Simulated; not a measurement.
# The valence band of MgH4Cl2O8 as photoemission sees it, part 2 of 2

Wanted: projected DOS of MgH4Cl2O8, weighted into photoemission and X-ray emission spectra, at several levels of theory.

DFT, PBEsol, plane-wave PAW, default files, scalar-relativistic (the session's first sound run).

So far. Step 2 (The base run): At this level the gap is 5.48 eV on the path.

## 3. With r²SCAN

This step: DFT, r2SCAN, plane-wave PAW, default files, scalar-relativistic.

The run is repeated with r²SCAN on the same cell, to see how much the levels hang on the functional.

input.yaml reads:

```yaml
crystal:
  lattice:
    - [6.6783077092, 0.0, 0.0]
    - [0.0, 5.826285, 0.0]
    - [-1.2946896126, 0.0, 9.8651270142]
  atoms:
    - { symbol: Cl, position: [0.742267, 0.684056, 0.259983] }
    - { symbol: Cl, position: [0.257733, 0.184056, 0.240017] }
    - { symbol: Cl, position: [0.257733, 0.315944, 0.740017] }
    - { symbol: Cl, position: [0.742267, 0.815944, 0.759983] }
    - { symbol: Mg, position: [0.5, 0.5, 0.5] }
    - { symbol: Mg, position: [0.5, 0.0, 0.0] }
    - { symbol: O, position: [0.250182, 0.702792, 0.519245] }
    - { symbol: O, position: [0.749818, 0.202792, 0.980755] }
[... 18 atom lines left out ...]
    - { symbol: H, position: [0.133827, 0.724219, 0.449631] }
    - { symbol: H, position: [0.866173, 0.224219, 0.050369] }
    - { symbol: H, position: [0.866173, 0.275781, 0.550369] }
    - { symbol: H, position: [0.133827, 0.775781, 0.949631] }
kpoints:
  mp_grid: { grid: [4, 4, 2] }
  band_path:
    path:
      - [0.0, 0.0, 0.0]
      - [0.0, 0.5, 0.0]
      - [0.0, 0.5, 0.5]
      - [0.0, 0.0, 0.5]
      - [0.0, 0.0, 0.0]
      - [-0.5, 0.0, 0.5]
      - [-0.5, 0.5, 0.5]
      - [0.0, 0.5, 0.0]
      - [-0.5, 0.5, 0.0]
      - [-0.5, 0.0, 0.0]
    npoints: 6
scf:
  occupations: { method: fermi_dirac, width: 0.02 }
  n_extra_bands: 40
hamiltonian:
  xc: r2scan
  pseudopotentials: { kind: paw }
output:
  forces: true
  stress: true
  dos:
    projected:
      site_lists:
        Cl1: [0, 1, 2, 3]
        Mg5: [4, 5]
        O7: [6, 7, 8, 9]
        O11: [10, 11, 12, 13]
        O15: [14, 15, 16, 17]
        O19: [18, 19, 20, 21]
        H23: [22, 23, 24, 25]
        H27: [26, 27, 28, 29]
    de: 0.05
    e_range: [-28, 12]
    nscf_kmesh: { grid: [6, 6, 4] }
  fatbands: true
```

The run is started by

```
$ dft run input.yaml --threads 4 --pin off --max-ram 8192MiB --backend cpu --events-out ev --progress --plain --runs-dir out
```

It took 2.4 min on 4 threads of Arm Neoverse V2, shared host; peak memory 2.7 GiB; 9.4 min of CPU time.

Numbers from this step:

```yaml
free_energy: -17394.5428 eV
fermi_energy: 3.282 eV
pressure: -3.526 GPa
gap_on_the_k_mesh: 6.041 eV
share_of_occupied_states_in_no_projected_shell: 0.017 of the occupied states in the window
gap_on_the_path: 6.041 eV
least_direct_gap_on_the_path: 6.182 eV
```

The electronic bands at the labelled points (eV, zero at the valence-band maximum; v1 is the highest filled band, c1 the lowest empty one):

```
  point     v4     v3     v2     v1
      Γ  -0.32  -0.31  -0.23  -0.19
halfway  -0.28  -0.25  -0.15  -0.14
      Z  -0.23  -0.23  -0.10  -0.10
halfway  -0.22  -0.22  -0.12  -0.12
      D  -0.20  -0.20  -0.14  -0.14
halfway  -0.23  -0.23  -0.17  -0.17
      B  -0.28  -0.28  -0.23  -0.23
halfway  -0.31  -0.28  -0.24  -0.20
      Γ  -0.32  -0.31  -0.23  -0.19
halfway  -0.23  -0.20  -0.16  -0.09
      A  -0.14  -0.14  -0.08  -0.08
halfway  -0.20  -0.20  -0.14  -0.14
      E  -0.25  -0.25  -0.23  -0.23
halfway  -0.24  -0.24  -0.16  -0.16
      Z  -0.23  -0.23  -0.10  -0.10
halfway  -0.25  -0.25  -0.14  -0.14
     C2  -0.24  -0.24  -0.20  -0.20
halfway  -0.26  -0.19  -0.12  -0.07
     Y2  -0.18  -0.15  -0.11   0.00
```

Of the projections kept (Cl s, Cl p, O s, O p, H s, not projected), the largest for each band there; the rest of the weight can lie on other orbitals:

```
point        v4        v3        v2        v1
    Γ  O p 0.73  O p 0.75  O p 0.76  O p 0.78
    Z  O p 0.77  O p 0.77  O p 0.81  O p 0.81
    D  O p 0.79  O p 0.79  O p 0.80  O p 0.80
    B  O p 0.77  O p 0.77  O p 0.76  O p 0.76
    Γ  O p 0.73  O p 0.75  O p 0.76  O p 0.78
    A  O p 0.81  O p 0.81  O p 0.81  O p 0.81
```

Simulated valence spectra by photon energy, shown to 13 eV, since a deeper line would dwarf them at some energies; the 100 % can be that line's tail at the edge; this run's widths, added to any smearing of the DOS itself: Gaussian 0.6 eV, Lorentzian 0.2 eV. The intensity by binding energy, zero at the valence-band maximum; values in % of the maximum within 13 eV:

```
binding energy (eV)  21.2 eV  40.8 eV  600 eV  1486.7 eV  8047.8 eV
               -1.0     2.28     2.19    1.36      0.911      0.574
               -0.5     7.53     7.13    4.75       3.42       2.47
                0.0     45.5     42.9    29.0       21.3       15.9
                0.5     69.3     67.2    38.6       24.8       15.3
                1.0     54.0     53.7    25.7       13.2       4.39
                1.5     98.8     98.8    45.7       22.1       5.36
                2.0     68.3     68.4    31.6       15.3       3.74
                2.5     74.9     75.3    34.4       16.3       3.60
                3.0     53.7     53.8    25.0       12.1       2.86
                3.5     9.86     9.80    5.15       2.83      0.966
                4.0     13.5     13.3    8.93       5.90       2.81
                4.5     38.5     38.0    26.4       17.9       8.82
                5.0     13.4     13.0    9.62       6.67       3.34
                5.5     4.34     3.73    4.06       3.10       1.60
                6.0     11.8     8.97    14.0       11.4       5.95
                6.5     52.4     38.2    64.7       53.0       27.6
                7.0     89.0     64.4    99.6       80.2       40.9
                7.5     70.1     53.6    61.8       47.1       22.9
                8.0     13.4     10.4    11.5       8.71       4.29
                8.5     2.84     2.25    2.91       2.35       1.32
                9.0     1.41     1.18    1.75       1.51      0.981
                9.5    0.895    0.817    1.49       1.40       1.06
               10.0    0.633    0.699    1.75       1.79       1.55
               10.5        -    0.869    3.37       3.74       3.56
               11.0        -     3.71    21.1       24.4       24.3
               11.5        -     14.0    83.4       97.2       97.1
               12.0        -     5.78    33.7       39.2       39.2
               12.5        -    0.868    4.35       4.97       4.87
```

Spectra as before, but with a recipe of its own (widths, and in some runs the light), which changes peak heights and what is resolved: Gaussian 0.6 eV, Lorentzian 0.2 eV plus 0 times the binding energy, unpolarised light, analyser at 54.7°, Fermi edge at 300 K; some photon energies differ too.

The two runs compared:

```
                         quantity  this run  base run  difference
             gap on the path (eV)    6.0407    5.4786       0.562
least direct gap on the path (eV)    6.1817    5.6231       0.559
           gap on the k-mesh (eV)    6.0407    5.4786       0.562
```

One result that differs is the gap on the path, 6.04 eV against 5.48 eV.

At this level the gap is 6.04 eV on the path.

## 4. Other settings

This step: DFT, PBEsol, plane-wave PAW, default files, scalar-relativistic; changed: scf.n_extra_bands = 4, scf.occupations.width = 0.3, crystal.symmetry = {"detect": false}.

Other settings are tried.

input.yaml: that of step 3 with these lines changed.

```diff
@@ -36,22 +36,10 @@
     - { symbol: H, position: [0.133827, 0.775781, 0.949631] }
+  symmetry: { detect: false }
 kpoints:
   mp_grid: { grid: [4, 4, 2] }
-  band_path:
-    path:
-      - [0.0, 0.0, 0.0]
-      - [0.0, 0.5, 0.0]
-      - [0.0, 0.5, 0.5]
-      - [0.0, 0.0, 0.5]
-      - [0.0, 0.0, 0.0]
-      - [-0.5, 0.0, 0.5]
-      - [-0.5, 0.5, 0.5]
-      - [0.0, 0.5, 0.0]
-      - [-0.5, 0.5, 0.0]
-      - [-0.5, 0.0, 0.0]
-    npoints: 6
 scf:
-  occupations: { method: fermi_dirac, width: 0.02 }
-  n_extra_bands: 40
+  occupations: { method: fermi_dirac, width: 0.3 }
+  n_extra_bands: 4
 hamiltonian:
-  xc: r2scan
+  xc: pbesol
   pseudopotentials: { kind: paw }
@@ -74,2 +62 @@
     nscf_kmesh: { grid: [6, 6, 4] }
-  fatbands: true
```

It took 85 s on 4 threads; peak memory 1.9 GiB.

Residual by cycle:

cycle, log10 residual and a bar from the least value:
```
        1       -0.8 ##############################
        2       -1.8 #########################
        3       -2.4 #######################
        4       -3.1 ####################
        5       -3.9 ################
        6       -4.8 #############
        7       -5.0 ############
        8       -6.3 ######
        9       -6.8 ####
       10       -7.8
```

The run finished with changed settings (scf.n_extra_bands = 4, scf.occupations.width = 0.3 and crystal.symmetry = {"detect": false}); it serves as a test.

Side by side:

```
                    quantity   this run  sound run  difference
            free energy (eV)  -17150.19  -17150.19     -3.1e-4
energy at zero smearing (eV)  -17150.19  -17150.19     0.00140
           Fermi energy (eV)     3.4515     3.3768      0.0747
         symmetry operations          1          4          -3
              pressure (GPa)    -1.8233    -1.8247     0.00136
      gap on the k-mesh (eV)     5.4787     5.4786      7.1e-5
```

## 5. Results

```
least gap on the mesh and the path                           : 5.48 eV
strongest listed peak within 13 eV of the zero, at 1486.7 eV : 10.9 eV binding, mostly O 2s
strongest listed peak within 13 eV of the zero, at 21.2 eV   : 1.5 eV binding, mostly O 2p
PBEsol (86 s on 4 threads)                                   : gap 5.48 eV, highest Al Kα peak within 13 eV at 10.9 eV (O 2s)
r²SCAN (2.4 min on 4 threads)                                : gap 6.04 eV, highest Al Kα peak within 13 eV at 11.6 eV (O 2s)
```

What this shows: MgH4Cl2O8 is an insulator or semiconductor at the base level (gap 5.48 eV), and its valence spectrum changes with photon energy as the shells' cross sections do. At 21.2 eV the valence spectrum has its highest listed peaks within 9.55 eV at 0.2 eV (O 2p), 0.5 eV (O 2p), 1.5 eV (O 2p), 2.6 eV (O 2p) and 7.1 eV (O 2p). At 1486.7 eV the valence spectrum has its highest listed peaks within 13 eV at 0.2 eV (Cl 3s), 4.4 eV (O 2s), 6.8 eV (O 2s) and 10.9 eV (O 2s), and the deeper O 2s line at 19.0 eV is higher still. The shell named is the one with most of the intensity, cross sections included, not always the one with most states there. In the main run, from 1486.7 eV towards hard X-rays the Cl 3s share grows by 18 points, as its cross section falls more slowly with photon energy than those of the shells it gains on. With r²SCAN, the gap on the path moves from 5.48 to 6.04 eV. At 21.2 eV the area is led by O 2p (82 %), at 9251.7 eV by O 2s (59 %), a shell that the model's window at 21.2 eV leaves out. Kohn–Sham levels aren't quasiparticle energies, so peak positions are approximate. Each run has its own recipe for the spectra (widths, photon energies, in some runs the light), so peak heights and places can differ between runs for that reason too. The structure comes from a computed Materials Project entry, not from a measurement. Semilocal Kohn–Sham gaps are too small as a rule. Runs of this task that aren't shown: a run on the same cell and settings as one shown.

[Logs are printed without paths, hosts, clocks, repeated set-up lines and the standing remarks that a program may print on its own settings, such as how far it seeks lower states.]

[Hosts, paths, dates, database ids (printed as entryN), source tags and the programs' standing remarks are cut or masked in the printed files.]

[Maps of the electrostatic potential energy from the program leave out the sawtooth potential of an applied field or a dipole correction, so their vacuum need not be flat; work functions include it.]

[Peak lists hold at most the 14 tallest peaks of each spectrum; further lines can be left out.]
